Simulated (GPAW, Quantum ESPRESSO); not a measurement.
# Near-edge structure at the Sb K edge of Sb (Antimony, Pm-3m)

What does one-electron theory with a core hole give for the Sb K edge of Sb (Antimony, Pm-3m)?

Program: Quantum ESPRESSO 7.5. Level of theory: X-ray absorption near-edge structure, plane-wave PAW LDA, one-electron final states by a Lanczos continued fraction. Results are calculated unless marked as measured.

This is not the structure that Sb takes at ambient pressure and room temperature (space group No. 166); it is a model or a phase of other conditions.

### Step 1. The structure

It takes space group Pm-3m (No. 221, cubic). The conventional cell has a = 3.160 Å, b = 3.160 Å, c = 3.160 Å, α = 90.00°, β = 90.00°, γ = 90.00°. Nearest to Sb lie 6 Sb at 3.16 Å.

Coordinates:

```cif
data_structure
_symmetry_space_group_name_H-M 'P 1'
_symmetry_Int_Tables_number 1
_cell_length_a 3.1600
_cell_length_b 3.1600
_cell_length_c 3.1600
_cell_angle_alpha 90.000
_cell_angle_beta 90.000
_cell_angle_gamma 90.000
_cell_volume 31.55
loop_
_atom_site_label
_atom_site_type_symbol
_atom_site_fract_x
_atom_site_fract_y
_atom_site_fract_z
_atom_site_occupancy
Sb1 Sb 0.00000 0.00000 0.00000 1
```

### Step 2. Ground state of the crystal

A plain self-consistent run shows whether there is a gap, which decides the set-up of the core-hole run.

File scf.in:

```
&control
   calculation='scf', prefix='x', pseudo_dir='../pp', outdir='tmp', tprnfor=.true.
/
&system
   ibrav=0, nat=1, ntyp=1, nbnd=7
   ecutwfc=40, ecutrho=220
   occupations='smearing', smearing='mv', degauss=0.015
/
&electrons
   conv_thr=1.0e-08, electron_maxstep=120
   mixing_beta=0.5
/
ATOMIC_SPECIES
Sb3 1.0 Sb.lda-n-kjpaw.UPF
CELL_PARAMETERS angstrom
  3.16000000 0.00000000 0.00000000
  0.00000000 3.16000000 0.00000000
  0.00000000 0.00000000 3.16000000
ATOMIC_POSITIONS crystal
Sb3  0.00000000 0.00000000 0.00000000
K_POINTS automatic
8 8 8 0 0 0
```

File Sb.lda-n-kjpaw.ld1.in:

```
&input
   title='Sb', zed=51., rel=1, iswitch=3, dft='PZ',
   config='[Kr] 5s2 5p3 4d10 5d-1'
/
&inputp
   file_pseudopw='Sb.lda-n-kjpaw.UPF', author='',
   lpaw=.true.,
   pseudotype=3,
   lloc=-1,
   rcloc=2.1,
   which_augfun='PSQ',
   rmatch_augfun_nc=.true.,
   nlcc=.true.,
   new_core_ps=.true.,
   rcore=2.0,
   tm=.true.,
   lgipaw_reconstruction=.true., use_paw_as_gipaw=.true.
/
6
5S  1  0  2.00  0.00  1.70  2.10  0.0
5S  1  0  0.00  6.30  1.70  2.10  0.0
5P  2  1  3.00  0.00  1.70  2.50  0.0
5P  2  1  0.00  6.30  1.70  2.50  0.0
5D  3  2  0.00  0.50  1.70  2.60  0.0
5D  3  2  0.00  4.30  1.70  2.60  0.0
```

Command:

```
$ OMP_NUM_THREADS=1 mpirun --oversubscribe --bind-to none -np 8 pw.x -nk 8 -in scf.in > scf.out
```

Output:

```text
     [... banner and references ...]
using ibrav=0 with symmetry is DISCOURAGED, use correct ibrav instead

     G-vector sticks info
     --------------------

     Using Slab Decomposition

     bravais-lattice index     =            0
     lattice parameter (alat)  =       5.9715  a.u.
     unit-cell volume          =     212.9403 (a.u.)^3
     number of atoms/cell      =            1
     number of atomic types    =            1
     number of electrons       =         5.00
     number of Kohn-Sham states=            7
     kinetic-energy cutoff     =      40.0000  Ry
     charge density cutoff     =     220.0000  Ry
     scf convergence threshold =      1.0E-08
     mixing beta               =       0.5000
     number of iterations used =            8  plain     mixing
     Exchange-correlation= SLA  PZ   NOGX NOGC
                           (   1   1   0   0   0   0   0)

     celldm(1)=   5.971535  celldm(2)=   0.000000  celldm(3)=   0.000000
     celldm(4)=   0.000000  celldm(5)=   0.000000  celldm(6)=   0.000000

     crystal axes: (cart. coord. in units of alat)
               a(1) = (   1.000000   0.000000   0.000000 )
               a(2) = (   0.000000   1.000000   0.000000 )
               a(3) = (   0.000000   0.000000   1.000000 )

     reciprocal axes: (cart. coord. in units 2 pi/alat)
               b(1) = (  1.000000  0.000000  0.000000 )
               b(2) = (  0.000000  1.000000  0.000000 )
               b(3) = (  0.000000  0.000000  1.000000 )

     PseudoPot. #1 for Sb:     Pseudo is Projector augmented-wave + core cor, Zval =  5.0

     atomic species   valence    mass     pseudopotential
     Sb3               5.00     1.00000     Sb( 1.00)

     48 Sym. Ops., with inversion, found

   Cartesian axes

     site n.     atom                  positions (alat units)
         1        Sb3    tau(   1) = (   0.0000000   0.0000000   0.0000000  )

     number of k points=    35  Marzari-Vanderbilt smearing, width (Ry)=  0.0150
                       cart. coord. in units 2pi/alat
        k(    1) = (   0.0000000   0.0000000   0.0000000), wk =   0.0039062
        k(    2) = (   0.0000000   0.0000000   0.1250000), wk =   0.0234375
        k(    3) = (   0.0000000   0.0000000   0.2500000), wk =   0.0234375
        k(    4) = (   0.0000000   0.0000000   0.3750000), wk =   0.0234375
        k(    5) = (   0.0000000   0.0000000  -0.5000000), wk =   0.0117188
[...]
k(   33) = (   0.3750000   0.3750000  -0.5000000), wk =   0.0468750
        k(   34) = (   0.3750000  -0.5000000  -0.5000000), wk =   0.0234375
        k(   35) = (  -0.5000000  -0.5000000  -0.5000000), wk =   0.0039062

     Dense  grid:    11753 G-vectors     FFT dimensions: (  30,  30,  30)

     Smooth grid:     7153 G-vectors     FFT dimensions: (  25,  25,  25)

     Initial potential from superposition of free atoms

     starting charge       4.9995, renormalised to       5.0000
     Starting wfcs are    4 randomized atomic wfcs +    3 random wfcs
     Checking if some PAW data can be deallocated...

     per-process dynamical memory:    13.9 Mb

     Self-consistent Calculation

     iteration #  1     ecut=    40.00 Ry     beta= 0.50
     Davidson diagonalization with overlap
     ethr =  1.00E-02,  avg # of iterations =  6.8

     Threshold (ethr) on eigenvalues was too large:
     Diagonalizing with lowered threshold

     Davidson diagonalization with overlap
     ethr =  4.15E-05,  avg # of iterations =  5.0

     total energy              =    -336.61350829 Ry
     estimated scf accuracy    <       0.00202640 Ry

     iteration #  2     ecut=    40.00 Ry     beta= 0.50
     Davidson diagonalization with overlap
     ethr =  4.05E-05,  avg # of iterations =  1.1

     total energy              =    -336.61346552 Ry
     estimated scf accuracy    <       0.00046397 Ry

     iteration #  3     ecut=    40.00 Ry     beta= 0.50
     Davidson diagonalization with overlap
     ethr =  9.28E-06,  avg # of iterations =  2.1

     total energy              =    -336.61347833 Ry
     estimated scf accuracy    <       0.00000304 Ry

     iteration #  4     ecut=    40.00 Ry     beta= 0.50
     Davidson diagonalization with overlap
     ethr =  6.08E-08,  avg # of iterations =  4.7

     total energy              =    -336.61348147 Ry
     estimated scf accuracy    <       0.00000011 Ry

     iteration #  5     ecut=    40.00 Ry     beta= 0.50
     Davidson diagonalization with overlap
     ethr =  2.25E-09,  avg # of iterations =  2.1

     total energy              =    -336.61348149 Ry
     estimated scf accuracy    <       0.00000002 Ry

     iteration #  6     ecut=    40.00 Ry     beta= 0.50
     Davidson diagonalization with overlap
     ethr =  3.11E-10,  avg # of iterations =  2.7

     End of self-consistent calculation

          k = 0.0000 0.0000 0.0000 (   925 PWs)   bands (ev):

    -6.3747   8.7436   8.7436   8.7436  12.7967  12.7967  13.4607

          k = 0.0000 0.0000 0.1250 (   908 PWs)   bands (ev):

    -6.1641   6.6689   8.9436   8.9436  12.9885  13.4166  15.5106

          k = 0.0000 0.0000 0.2500 (   908 PWs)   bands (ev):

    -5.5592   3.7932   9.4906   9.4906  13.5522  14.0444  19.1719

          k = 0.0000 0.0000 0.3750 (   888 PWs)   bands (ev):

    -4.7060   1.4778  10.1765  10.1765  14.4134  15.0632  18.3226

          k = 0.0000 0.0000-0.5000 (   884 PWs)   bands (ev):

    -4.1858   0.4596  10.5294  10.5294  15.0472  16.2299  16.8893

          k = 0.0000 0.1250 0.1250 (   917 PWs)   bands (ev):

[...]
k = 0.0000 0.1250-0.5000 (   898 PWs)   bands (ev):

[...]
k = 0.0000 0.2500-0.5000 (   900 PWs)   bands (ev):

[...]
k = 0.0000 0.3750-0.5000 (   900 PWs)   bands (ev):

[...]
k = 0.0000-0.5000-0.5000 (   888 PWs)   bands (ev):

[...]
k = 0.1250 0.1250-0.5000 (   910 PWs)   bands (ev):

[...]
k = 0.1250 0.2500-0.5000 (   918 PWs)   bands (ev):

[...]
k = 0.1250 0.3750-0.5000 (   910 PWs)   bands (ev):

[...]
k = 0.1250-0.5000-0.5000 (   908 PWs)   bands (ev):

[...]
k = 0.2500 0.2500 0.3750 (   912 PWs)   bands (ev):

[...]
k = 0.2500 0.2500-0.5000 (   920 PWs)   bands (ev):

[...]
k = 0.2500 0.3750 0.3750 (   926 PWs)   bands (ev):

[...]
k = 0.2500 0.3750-0.5000 (   922 PWs)   bands (ev):

[...]
k = 0.2500-0.5000-0.5000 (   920 PWs)   bands (ev):

[...]
k = 0.3750 0.3750 0.3750 (   913 PWs)   bands (ev):

[...]
k = 0.3750 0.3750-0.5000 (   922 PWs)   bands (ev):

    -0.6747   3.4122   4.6842   5.1763  10.3794  11.0899  12.2913

          k = 0.3750-0.5000-0.5000 (   920 PWs)   bands (ev):

    -0.0563   3.7880   3.7880   5.3274   9.8722  11.4660  11.4660

          k =-0.5000-0.5000-0.5000 (   912 PWs)   bands (ev):

     0.6148   4.1470   4.1470   4.1470  10.6626  10.6626  10.6626

     the Fermi energy is     5.5784 ev

!    total energy              =    -336.61348150 Ry
     total all-electron energy =    -12952.281321 Ry
     estimated scf accuracy    <          1.3E-10 Ry
     smearing contrib. (-TS)   =      -0.00013337 Ry
     internal energy E=F+TS    =    -336.61334813 Ry

     The total energy is F=E-TS. E is the sum of the following terms:
     one-electron contribution =       4.28608173 Ry
     hartree contribution      =       0.43438582 Ry
     xc contribution           =     -12.22483588 Ry
     ewald contribution        =     -11.87842697 Ry
     one-center paw contrib.   =    -317.23055283 Ry

     convergence has been achieved in   6 iterations

     Forces acting on atoms (cartesian axes, Ry/au):

     atom    1 type  1   force =     0.00000000    0.00000000    0.00000000

     Total force =     0.000000     Total SCF correction =     0.000000

     XML data file, charge density, pseudopotentials, collected wavefunctions

=------------------------------------------------------------------------------=
   JOB DONE.
=------------------------------------------------------------------------------=
```

Elapsed: 1.5 s, on 8 MPI ranks of Arm Neoverse V1, shared host; peak memory 0.05 GiB.

Absorbing atoms carry a label of their own (element plus a letter or digit), as the spectrum program needs them as separate species.

The mesh shows no gap, so the system is treated as a metal and the core electron is put at the Fermi level (neutral cell).

### Step 3. Spectrum without a core hole, Sb atom 1

Without a hole the spectrum is the empty density of states of the right symmetry on the absorber, weighted by matrix elements. It needs only the small cell and serves as the baseline.

The absorber has 6 Sb at 3.16 Å (octahedral, site symmetry m-3m).

File xspectra.in:

```
&input_xspectra
   calculation='xanes_dipole', edge='K'
   prefix='x', outdir='tmp', xiabs=1, xe0=5.5784
   xonly_plot=.false., x_save_file='xanes.sav'
   xniter=3000, xcheck_conv=20, xerror=0.005
   xcoordcrys=.false., xepsilon(1)=1, xepsilon(2)=0, xepsilon(3)=0
/
&plot
   xnepoint=501, xemin=-10, xemax=70, terminator=.true., cut_occ_states=.true.
   xgamma=0.4
/
&pseudos
   filecore='../Sb.wfc'
/
&cut_occ
   cut_desmooth=0.1, cut_stepl=0.05, cut_stepu=0.05, cut_ierror=1e-5
/
7 7 7 0 0 0
```

Command:

```
$ OMP_NUM_THREADS=1 mpirun --oversubscribe --bind-to none -np 8 xspectra.x -nk 8 -in xspectra.in > xspectra.out
```

Output:

```text
     [... banner and references ...]
Reading input_file

     calculation: xanes_dipole

     xepsilon  [cartesian coordinates]:   1.000000   0.000000   0.000000

     xonly_plot: FALSE
        => complete calculation: Lanczos + spectrum plot

     filecore (core-wavefunction file): ../Sb.wfc

     main plot parameters:
        cut_occ_states: TRUE
        gamma_mode:  constant
        -> using xgamma [eV]:  0.40
        xemin [eV]: -10.00
        xemax [eV]:  70.00
        xnepoint:  501
        xe0 [eV]:   5.578400 (energy zero read in input file)

[...]
x_save_file name:
     ->  xanes.sav
     x_save_file version:  2

     ... End STEP 1 ...

     ... Begin STEP 2 ...

     The spectrum is calculated using the following parameters:
        xe0 [eV]:    5.5784
        the occupied states are elimintate from the spectrum
        xemin [eV]: -10.00
        xemax [eV]:  70.00
        xnepoint:  501
        constant broadening parameter [eV]:    0.400
        Core level energy [eV]: -0.3049E+05
         (from electron binding energy of neutral atoms in X-ray data booklet)

     Cross-section successfully written in xanes.dat

     ... End STEP 2 ...

                                END JOB XSpectra
```

Wall time 5.1 s (8 MPI ranks); peak memory 0.06 GiB.

The core hole lives too briefly for so narrow a line (tabulated full width 9.2 eV). The run keeps xgamma small, and the tables are broadened afterwards: Lorentzian half width 4.58 eV (not a setting of the program: the run's 0.4 eV curve was folded afterwards with a further Lorentzian).

The Sb K spectrum, Sb atom 1, no core hole (energy from the energy zero of the input (xe0, at the border of filled and empty states); intensity scaled to a mean of 1 over the first 20 eV; folded afterwards to Lorentzian half width 4.58 eV; the points at xe0, where the cut of filled states can leave a spike, are interpolated):

```tsv
E (eV)	intensity
-2.00	0.59
-1.25	0.67
-0.50	0.77
0.25	0.87
1.00	0.97
1.75	1.05
2.50	1.12
3.25	1.16
4.00	1.18
4.75	1.17
5.50	1.14
6.25	1.10
7.00	1.06
7.75	1.02
8.50	0.99
9.25	0.97
10.00	0.95
10.75	0.94
11.50	0.93
12.25	0.92
13.00	0.92
13.75	0.92
14.50	0.92
15.25	0.93
16.00	0.93
16.75	0.94
17.50	0.95
18.25	0.96
19.00	0.97
19.75	0.98
20.50	0.99
21.25	1.00
22.00	1.01
22.75	1.01
23.50	1.00
24.25	0.99
25.00	0.98
25.75	0.97
26.50	0.95
27.25	0.94
28.00	0.93
28.75	0.92
29.50	0.91
30.25	0.90
31.00	0.89
31.75	0.88
```

Main maxima below 30 eV (height): 4.1 eV (1.18) and 22.6 eV (1.01). A K edge sees empty p states on the absorber.

### Step 4. Supercell without a hole, the energy reference

The photon energy needs a difference of total energies, so the cell and mesh of the coming hole run are first run without a hole.

File scf.in:

```
&control
   calculation='scf', prefix='x', pseudo_dir='../pp', outdir='tmp', tprnfor=.true.
/
&system
   ibrav=0, nat=9, ntyp=1, nbnd=28
   ecutwfc=40, ecutrho=220
   occupations='smearing', smearing='mv', degauss=0.015
/
&electrons
   conv_thr=9.0e-08, electron_maxstep=120
   mixing_beta=0.5
/
ATOMIC_SPECIES
Sb 1.0 Sb.lda-n-kjpaw.UPF
CELL_PARAMETERS angstrom
  3.16000000 0.00000000 6.32000000
  -6.32000000 3.16000000 0.00000000
  0.00000000 -6.32000000 3.16000000
ATOMIC_POSITIONS crystal
Sb   0.00000000 0.00000000 0.00000000
Sb   0.44444444 0.22222222 0.11111111
Sb   0.33333333 0.66666667 0.33333333
Sb   0.22222222 0.11111111 0.55555556
Sb   0.88888889 0.44444444 0.22222222
Sb   0.11111111 0.55555556 0.77777778
Sb   0.77777778 0.88888889 0.44444444
Sb   0.66666667 0.33333333 0.66666667
Sb   0.55555556 0.77777778 0.88888889
K_POINTS automatic
4 4 4 0 0 0
```

Command:

```
$ OMP_NUM_THREADS=1 mpirun --oversubscribe --bind-to none -np 8 pw.x -nk 8 -in scf.in > scf.out
```

Output:

```text
     [... banner and references ...]
[banner, memory and clock lines left out]
NOTICE: Bravais lattice has wrong number ( 3) of symmetries - symmetries are disabled
     Found identity + (  0.4444  0.2222  0.1111) symmetry
     This is a supercell, fractional translations are disabled
     using ibrav=0 with symmetry is DISCOURAGED, use correct ibrav instead

     G-vector sticks info

     bravais-lattice index     =            0
[...]
atom    3 type  1   force =     0.00000604   -0.00000087   -0.00000074
[...]
atom    8 type  1   force =    -0.00000604    0.00000087    0.00000074
     atom    9 type  1   force =    -0.00000488    0.00000180   -0.00000397

     Total force =     0.000021     Total SCF correction =     0.000137
     SCF correction compared to forces is large: reduce conv_thr to get better values

     XML data file, charge density, pseudopotentials, collected wavefunctions
[key lines of the parts left out:]
!    total energy              =   -3029.53473073 Ry
the Fermi energy is     5.6578 ev
convergence has been achieved in   7 iterations
```

The job ended after 33 s (8 MPI ranks; peak memory 0.19 GiB).

Reference energy: -1586023.066 eV with the cores included.

### Step 5. The atom with a core hole

The final state has one core electron fewer, so a PAW data set is made for an atom with that hole.

File Sb.lda-n-kjpaw-1sch.ld1.in:

```
&input
   title='Sb', zed=51., rel=1, iswitch=3, dft='PZ',
   config='1s1 2s2 2p6 3s2 3p6 3d10 4s2 4p6 5s2 5p4 4d10 5d-1'
/
&inputp
   file_pseudopw='Sb.lda-n-kjpaw-1sch.UPF', author='',
   lpaw=.true.,
   pseudotype=3,
   lloc=-1,
   rcloc=2.1,
   which_augfun='PSQ',
   rmatch_augfun_nc=.true.,
   nlcc=.true.,
   new_core_ps=.true.,
   rcore=2.0,
   tm=.true.,
   zval=6,
   lgipaw_reconstruction=.true., use_paw_as_gipaw=.true.
/
6
5S  1  0  2.00  0.00  1.70  2.10  0.0
5S  1  0  0.00  6.30  1.70  2.10  0.0
5P  2  1  4.00  0.00  1.70  2.50  0.0
5P  2  1  0.00  6.30  1.70  2.50  0.0
5D  3  2  0.00  0.50  1.70  2.60  0.0
5D  3  2  0.00  4.30  1.70  2.60  0.0
```

Command:

```
$ ld1.x < Sb.lda-n-kjpaw-1sch.ld1.in > Sb.lda-n-kjpaw-1sch.ld1.out
```

Output:

```text
     [... banner and references ...]
PAW data will be used for GIPAW calculation
     --------------------------- All-electron run ----------------------------

     Sb
     scalar relativistic calculation

     atomic number is 51.00
     dft =PZ   lsd =0 sic =0 latt =0  beta=0.20 tr2=1.0E-14
     Exchange-correlation= PZ
                           (   1   1   0   0   0   0   0)
     mesh =1243 r(mesh) =  98.80758 a.u. xmin = -7.00 dx = 0.01250
     1 Ry =  13.60569312 eV, c = 137.03599908

     n l     nl                  e(Ry)          e(Ha)          e(eV)
     1 0     1S 1( 1.00)     -2274.4241     -1137.2121    -30945.1168
     2 0     2S 1( 2.00)      -351.7115      -175.8557     -4785.2784
     2 1     2P 1( 6.00)      -319.2742      -159.6371     -4343.9470
[...]
3 2     3D 1(10.00)       -41.2815       -20.6408      -561.6638
[...]
4 2     4D 1(10.00)        -3.0857        -1.5428       -41.9825

     final scf error:  9.6E-15 reached in  40 iterations

     Etot =  -10703.794606 Ry,   -5351.897303 Ha, -145632.544664 eV

     Ekin =   11110.148294 Ry,    5555.074147 Ha,  151161.268246 eV
     Encl =  -26407.784882 Ry,  -13203.892441 Ha, -359296.217159 eV
     Eh   =    4891.750838 Ry,    2445.875419 Ha,   66555.660740 eV
     Exc  =    -297.908857 Ry,    -148.954429 Ha,   -4053.256491 eV

     normalization and overlap integrals

     s(1S/1S) =  1.000000  <r> =   0.0283  <r2> =    0.0011  r(max) =   0.0182
     s(1S/2S) = -0.014058
     s(1S/3S) = -0.005920
     s(1S/4S) = -0.002697
[...]
s(2S/2S) =  1.000000  <r> =   0.1210  <r2> =    0.0173  r(max) =   0.1021
[...]
s(2P/2P) =  1.000000  <r> =   0.1050  <r2> =    0.0135  r(max) =   0.0815
[...]
Ekin =   11110.148294 Ry,    5555.074147 Ha,  151161.268246 eV
     Encl =  -26407.784882 Ry,  -13203.892441 Ha, -359296.217159 eV
     Eh   =    4891.750838 Ry,    2445.875419 Ha,   66555.660740 eV
     Exc  =    -297.908857 Ry,    -148.954429 Ha,   -4053.256491 eV

     normalization and overlap integrals

[...]
s(3S/5S) = -0.000373
[...]
s(3P/5P) = -0.000259
     s(3D/3D) =  1.000000  <r> =   0.2968  <r2> =    0.1043  r(max) =   0.2389
     s(3D/4D) = -0.000624
     s(4S/4S) =  1.000000  <r> =   0.7696  <r2> =    0.6699  r(max) =   0.7087
     s(4S/5S) = -0.000236
     s(4P/4P) =  1.000000  <r> =   0.8222  <r2> =    0.7715  r(max) =   0.7358
     s(4P/5P) = -0.000164
     s(5S/5S) =  1.000000  <r> =   2.0916  <r2> =    4.9745  r(max) =   1.7872
     s(5P/5P) =  1.000000  <r> =   2.6620  <r2> =    8.2245  r(max) =   2.1558
     s(4D/4D) =  1.000000  <r> =   0.9716  <r2> =    1.1110  r(max) =   0.8132

     ------------------------ End of All-electron run ------------------------

     ---------------------- Testing the pseudopotential ----------------------

     Sb
     scalar relativistic calculation

     atomic number is 51.00   valence charge is  6.00
     dft = SLA  PZ   NOGX NOGC   lsd =0 sic =0 latt =0  beta=0.20 tr2=1.0E-14
     mesh =1243 r(mesh) =  98.80758 xmin = -7.00 dx = 0.01250

     n l     nl             e AE (Ry)        e PS (Ry)    De AE-PS (Ry)
     1 0     5S   1( 2.00)       -1.11146       -1.11146        0.00000
     2 1     5P   1( 4.00)       -0.45102       -0.45102        0.00000

     eps = 1.2E-15  iter =  3

     Etot =  -10703.794606 Ry,   -5351.897303 Ha, -145632.544664 eV
     Etotps =  -309.189382 Ry,    -154.594691 Ha,   -4206.735848 eV

     Ekin =      34.136596 Ry,      17.068298 Ha,     464.452052 eV
     Encl =     -58.614108 Ry,     -29.307054 Ha,    -797.485563 eV
     Ehrt =      13.196984 Ry,       6.598492 Ha,     179.554119 eV
     Ecxc =    -297.908855 Ry,    -148.954427 Ha,   -4053.256456 eV
     (Ecc =      -6.663477 Ry,      -3.331739 Ha,     -90.661225 eV)

     ---------------------- End of pseudopotential test ----------------------
```

Elapsed: 0.85 s, on 1 MPI rank; peak memory 0.13 GiB.

Removing the core electron and adding it to the valence shell costs the free atom 30587.5 eV.

[end of part 1 of 2]

[Banner, clock and machine lines of the logs are left out without a mark of their own.]

[Logs are printed without paths, hosts, clocks, repeated set-up lines and the standing remarks that a program may print on its own settings, such as how far it seeks lower states.]

[Hosts, paths, dates, database ids (printed as entryN), source tags and the programs' standing remarks are cut or masked in the printed files.]

[Lists of maxima count a maximum above −3 eV only where it reaches 4 % of the highest in the window and stands out from its surroundings by 2 % of it (1.5 % where it reaches 55 %); shoulders and weaker maxima are passed over, and of the rest the first, up to two pre-edge ones and the few strongest are named.]
